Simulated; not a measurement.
# H_O (0) in a 44-atom cell of In2Si2O7 (C2/m), part 2 of 2

Aim: the structure, spin and electronic states of H_O in In2Si2O7 (C2/m) with charge 0. The model is a cell of 44 host atoms with 1 O taken out and 1 H put in.

Plane-wave PAW DFT, PBEsol; relaxation and single points of a defect supercell.

So far: Starting point; Relaxation, PBEsol.

### 3. Levels and charges at this geometry

Level of this step: plane-wave PAW DFT, PBEsol; single point of a neutral defect supercell on the structure relaxed with PBEsol.

Defect states can disperse in a cell of this size, so the energy is taken again at a 2×2×2 shifted mesh, on the relaxed structure. This run also reports how far each state near the gap is spread, and the spin density at the nuclei.

The sampling is now a 2×2×2 shifted mesh.

q0_M1.point/input.yaml

```yaml
crystal:
  checkpoint: "../q0_M1.relax.run"
  host: checkpoint
basis:
  ecutwfc: 420
  xc_grid: 2
hamiltonian:
  xc: pbesol
kpoints:
  mp_grid: { grid: [2, 2, 2], shift: [0.5, 0.5, 0.5] }
magnetization:
  spin_polarized: true
  initial_magnetization: 1
  spin_locking: { lock_magnetization: hard }
scf:
  occupations: { method: fermi_dirac, width: 0.01 }
  max_iter: 100
output:
  forces: true
  eigenvalues: true
  charged_corrections:
    epsilon: [[3.69, 0.0, 0.05], [0.0, 3.5, 0.0], [0.05, 0.0, 3.36]]
    static_epsilon: [[11.04, 0.0, -1.11], [0.0, 8.85, 0.0], [-1.11, 0.0, 8.65]]
    defect_position: [0.569902, 0.648773, 0.585768]
  eigenstates: { localisation: true }
  populations: true
  efg: {}
checkpoint:
  read: "../q0_M1.relax.run"
  write: "../q0_M1.point.run"
  compress: false
  write_wavefunctions: false
  write_every: 100000
```

The run is started by

```
> dft run input.yaml --threads 8 --pin off --max-ram 13189MiB --backend cpu --events-out ev --progress --plain --runs-dir out
```

Numbers of over 12 decimals in the logs are rounded to 6 here.

What it wrote:

```text
[...]
crystal.checkpoint: the structure is that of <dir>, a `relax` run, at its step 11: its result, under pbesol at a charge of 0 e; 44 atoms read, 0 with a starting moment; crystal.structure_sha256 for this input is
In: output.efg is read without spin–orbit coupling, which moves field gradients at and beside such atoms by some per cent and up to a factor of two; PAW files take it under magnetization.noncollinear and magnetization.spin_orbit
[...]
Crystal: 44 atoms, lattice volume = 528.894 Å³
Basis set: ecut = 420 eV, 10349 PW (Γ), exchange–correlation on 144×100×150 points (8 copies of the dense FFT grid, shifted against one another)
Bands: 194, of which v1, the nominal top of the filled ones, is band 150 counted from 1 (149 counted from 0)
Symmetry: 1 space group operations
[...]
k-points: 4 of 8 (time reversal used)
[...]
Starting moments: Σ|m| = 1 μB on 44 of 44 sites; this step starts from the density that it was given
[...]
SCF iter   9: F=-64361.054133 eV  HF=-64361.054133 eV  |F-HF|=3.16e-9  |Δ(HF+E_count)|=   2.15e-9  Δρ=4.49e-7 (↑4.49e-7 ↓4.25e-7)  dr2=3.24e-9  dr2_m=2.14e-10  M=1.000 μB ∫|m|=1.059 μB  ethr=2.21e-11  ⟨swp⟩=3.2  Hψ=3918  notcnv=0
SCF 1 converged in 9 iterations: F = -64361.054133 eV  dr2 = 3.24e-9
[...]
SCF converged after 9 iterations
Stability checked in part: among states of this total moment the steps that led to this state did not find it unstable. No probe was made; neither looks for a lower state of another moment (fixed_total_moment; see scf.lower_state_search)
Magnetization: 1.0000 μB (150.0000 up, 149.0000 down)
Absolute magnetization: 1.0346 μB (∫|ρ↑−ρ↓|, with the PAW one-centre terms)
[...]
Per-site moments (μB) at R_I (Å): [(0.00214839, 0.872251), (0.00603136, 0.864828), (0.00412191, 0.870126), [... 41 left out ...]
Free energy (F): -64361.054133 eV
[...]
Internal energy: -64361.054133 eV  (E = F + TS)
E sigma→0 (E₀):  -64361.054133 eV
Fermi energy:    9.553298 (↑ 9.783389, ↓ 7.881682) eV
[...]
--- Forces (eV/Å), atoms counted from 1 ---
  atom   1  In     0.01277443     0.01176040     0.01242194
  atom   2  In    -0.10092583     0.01592921     0.02482342
  [... 5 atoms left out ...]
  atom   8  In     0.11503575    -0.18495417     0.12826320
  [... 2 atoms left out ...]
  atom  11  Si     0.03340367     0.09147004    -0.04071977
  [... 6 atoms left out ...]
  atom  18  O      0.21149390     0.12596352    -0.16149699
  atom  19  O     -0.01322471     0.00609779     0.04208072
  [... 1 atom left out ...]
  atom  21  O     -0.02173875    -0.07255530    -0.01785120
  [... 6 atoms left out ...]
  atom  28  H     -0.03279473     0.01966022    -0.02924586
  [... 6 atoms left out ...]
  atom  35  O     -0.04816720    -0.01205470     0.05259858
  [... 2 atoms left out ...]
  atom  38  O      0.04354029    -0.03096090    -0.01337759
  [... 4 atoms left out ...]
  atom  43  O      0.01779851    -0.03146216     0.09567729
  [... 1 atom left out ...]
  max |Σ_I F_I| component: 9.10e-6 eV/Å
--- PAW observables at the nuclei: V_zz in 10²¹ V/m², potentials from the cell's mean, atoms counted from 1 ---
  [... 2 lines on atoms farther from the defect left out ...]
  atom   2  In V_zz =   +14.309911   η = 0.1507   by run symmetry: allowed
            electrostatic potential = -7937.139899 V   contact ρ = 1131272.626967 e/Å³   contact ρ_s (e/Å³): all electrons +3.912882, valence +3.862558
  [... 10 lines on atoms farther from the defect left out ...]
  atom   8  In V_zz =    +6.335857   η = 0.9586   by run symmetry: allowed
[...]
atom  11  Si V_zz =    +2.456516   η = 0.3039   by run symmetry: allowed
[...]
atom  18  O  V_zz =    -8.297075   η = 0.7440   by run symmetry: allowed
[...]
atom  19  O  V_zz =    -6.643171   η = 0.6644   by run symmetry: allowed
[...]
atom  21  O  V_zz =    -6.483530   η = 0.6564   by run symmetry: allowed
[...]
atom  28  H  V_zz =    +1.299293   η = 0.0821   by run symmetry: allowed
[...]
atom  35  O  V_zz =    +8.925675   η = 0.1416   by run symmetry: allowed
[...]
atom  38  O  V_zz =    -7.260250   η = 0.5495   by run symmetry: allowed
[...]
atom  43  O  V_zz =    -7.505659   η = 0.3665   by run symmetry: allowed
[...]
--- Band table (eV; the first three rows and the last of 8) ---
[...]
[... further k-points left out ...]
--- Löwdin populations: 44 sites ---
  site symbol       q [e]    m [muB]
     0     In     11.7753     0.0130
     1     In     11.7958     0.0383
  [... 5 atoms left out ...]
     7     In     12.0860     0.4509
  [... 2 atoms left out ...]
    10     Si      2.5073     0.0597
  [... 6 atoms left out ...]
    17      O      6.7336     0.0489
    18      O      6.7528     0.0051
  [... 1 atom left out ...]
    20      O      6.7403     0.0076
  [... 6 atoms left out ...]
    27      H      1.1574    -0.0017
  [... 6 atoms left out ...]
    34      O      6.7682     0.0016
  [... 2 atoms left out ...]
    37      O      6.7487     0.0064
  [... 4 atoms left out ...]
    42      O      6.7541     0.0119
  [... 1 atom left out ...]
  spilling = 0.007420 (of n_electrons = 299.000000)
```

Wall time 58 s (8 threads of Arm Neoverse N1, shared host); peak memory 3.9 GiB; 7.2 min of CPU time.

The column dr2 measures how far the density is from self-consistency, as an energy; F and HF (Harris–Foulkes) agree once it is small.

Under PBEsol at a 2×2×2 shifted mesh the largest force component on this structure is 0.21 eV/Å, so it isn't at rest in these settings.

States next to the filling edge at the first k-point, on the run's own zero (eigenstates.tsv). The participation number counts the atoms that a state is spread over, of 44; bands count from 0.

| spin | band | energy (eV) | occupation | participation | largest share on | share |
| --- | --- | --- | --- | --- | --- | --- |
| down | 143 | 5.869 | 1.00 | 19.8 | O32 | 0.11 |
| down | 144 | 5.897 | 1.00 | 23.0 | O17 | 0.09 |
| down | 145 | 5.944 | 1.00 | 13.6 | O39 | 0.17 |
| down | 146 | 5.994 | 1.00 | 18.9 | O23 | 0.09 |
| down | 147 | 6.018 | 1.00 | 15.1 | O37 | 0.13 |
| down | 148 | 6.172 | 1.00 | 7.3 | O40 | 0.25 |
| down | 149 | 9.576 | 0.00 | 28.7 | In8 | 0.11 |
| down | 150 | 10.332 | 0.00 | 11.1 | In8 | 0.25 |
| down | 151 | 10.853 | 0.00 | 9.8 | In2 | 0.27 |
| down | 152 | 11.361 | 0.00 | 20.5 | In4 | 0.11 |
| down | 153 | 11.527 | 0.00 | 18.4 | In7 | 0.15 |
| up | 144 | 5.878 | 1.00 | 24.0 | O17 | 0.08 |
| up | 145 | 5.928 | 1.00 | 13.3 | O39 | 0.18 |
| up | 146 | 5.964 | 1.00 | 20.1 | O23 | 0.08 |
| up | 147 | 6.002 | 1.00 | 15.5 | O37 | 0.12 |
| up | 148 | 6.152 | 1.00 | 7.5 | O40 | 0.23 |
| up | 149 | 9.342 | 1.00 | 13.0 | In8 | 0.22 |
| up | 150 | 10.036 | 0.00 | 21.9 | In8 | 0.15 |
| up | 151 | 10.796 | 0.00 | 9.9 | In2 | 0.27 |
| up | 152 | 11.340 | 0.00 | 20.4 | In4 | 0.11 |
| up | 153 | 11.503 | 0.00 | 19.1 | In7 | 0.15 |
| up | 154 | 11.608 | 0.00 | 21.7 | In1 | 0.11 |

Under PBEsol at the first k-point of a 2×2×2 shifted mesh, the highest filled state is spin up, spread over 13 of 44 atoms, and the lowest empty one, 0.23 eV above it, is spin down, spread over 29 of 44 atoms.

Valence electrons by atom (Löwdin), nearest atoms first, with the excess over far atoms of the same element, which can also hold differences between inequivalent host sites (the log counts sites from 0):

| atom | distance from the centre (Å) | electrons | excess |
| --- | --- | --- | --- |
| H28 | 0.27 | 1.157 | - |
| Si11 | 1.76 | 2.507 | 0.186 |
| In8 | 2.17 | 12.086 | 0.306 |
| In2 | 2.46 | 11.796 | 0.016 |
| O18 | 2.64 | 6.734 | -0.018 |
| O35 | 2.64 | 6.768 | 0.017 |
| O38 | 2.66 | 6.749 | -0.003 |
| O21 | 2.76 | 6.740 | -0.011 |

The largest moments in the atoms' spheres: In8 0.10, O32 0.05, O18 0.04, O40 0.03, O23 0.02, H28 0.02 μB.

Isotropic hyperfine couplings from the contact spin densities (Fermi contact term with core polarisation, no dipolar part), the largest:

| atom | isotope | distance from the centre (Å) | contact spin density (e/Å³) | A (MHz) |
| --- | --- | --- | --- | --- |
| In8 | 115In | 2.17 | 54.3 | 7933.1 |
| In2 | 115In | 2.46 | 3.91 | 571.3 |
| In4 | 115In | 4.94 | 3.27 | 478.1 |
| In3 | 115In | 3.75 | 2.47 | 361.1 |
| In7 | 115In | 4.85 | 2.09 | 305.7 |
| In6 | 115In | 3.76 | 1.79 | 261.2 |
| In5 | 115In | 4.48 | 1.26 | 184.1 |
| In1 | 115In | 4.35 | 1.24 | 180.9 |
| Si11 | 29Si | 1.76 | 1.17 | -153.5 |
| O18 | 17O | 2.64 | 1.62 | -145.5 |

### 4. A series in potentials

q0_M1.s0/input.yaml, as its differences from q0_M1.point/input.yaml of step 3:

```diff
@@ -8,2 +8,3 @@
   xc: pbesol
+  pseudopotentials: { kind: paw, source: dft }
 kpoints:
@@ -24,8 +25,4 @@
     defect_position: [0.569902, 0.648773, 0.585768]
-  eigenstates: { localisation: true }
-  populations: true
-  efg: {}
 checkpoint:
-  read: "../q0_M1.relax.run"
-  write: "../q0_M1.point.run"
+  write: "../q0_M1.s0.run"
   compress: false
```

Single points on the same structure, on Arm Neoverse N1, shared host:

| setting | threads | largest force (eV/Å) | SCF cycles | time | peak memory (GiB) |
| --- | --- | --- | --- | --- | --- |
| hard PAW | 8 | 0.258 | 12 | 61 s | 4.5 |
| hard PAW | 8 | 0.201 | 12 | 1.8 min | 7.0 |
| hard PAW | 8 | 0.213 | 12 | 2.7 min | 10 |
| norm-conserving | 8 | 0.267 | 11 | 78 s | 5.5 |
| norm-conserving | 8 | 0.222 | 11 | 2.5 min | 9.5 |
| norm-conserving | 8 | 0.224 | 11 | 3.8 min | 10 |

### 5. Outcome

```
charge                                                                 : 0
total moment                                                           : 1.00 μB, locked in the input
energy gained in the first finished relaxation of this state as set up : 4.06 eV, from the randomly displaced start
largest displacement from the ideal sites                              : 0.28 Å
neighbours of H28                                                      : Si 1.51, In 2.40, O 2.47, O 2.54, O 2.55, In 2.58, O 2.59 Å
move of H28 off its site                                               : 0.28 Å
highest filled state at the first k-point                              : spin up, spread over 13 of 44 atoms
lowest empty state at the first k-point                                : 0.23 eV above it, spin down, spread over 29 of 44 atoms
```

In words: At charge 0 the cell relaxes by 4.06 eV from its start (a figure that depends in part on that start) in its first finished relaxation; after the last one (PBEsol) atoms stand up to 0.28 Å from the ideal sites; at the first k-point the highest filled state is spread over 13 of 44 atoms and the lowest empty one lies 0.23 eV above it. The energy fell by 4.055 eV from the randomly displaced start; against the sites as typed, H28 ends farthest off, by 0.28 Å, once the mean shift is taken out. What this leaves open: the images are only 7.3 Å apart; PBEsol makes the gap too small and tends to spread out bound carriers; spin–orbit coupling, which can matter with heavy atoms, is left out; force components of up to 0.21 eV/Å remain in a run at the final settings.

[Logs are printed without paths, hosts, clocks, repeated set-up lines and the standing remarks that a program may print on its own settings, such as how far it seeks lower states.]

[Hosts, paths, dates, database ids (printed as entryN), source tags and the programs' standing remarks are cut or masked in the printed files.]

[A defect's name tells the site on which it was built; relaxed atoms can leave that site.]

[For some hosts the program warned that the k-mesh of the response run may be too coarse for force constants and the static dielectric constant; such warnings are not shown here.]
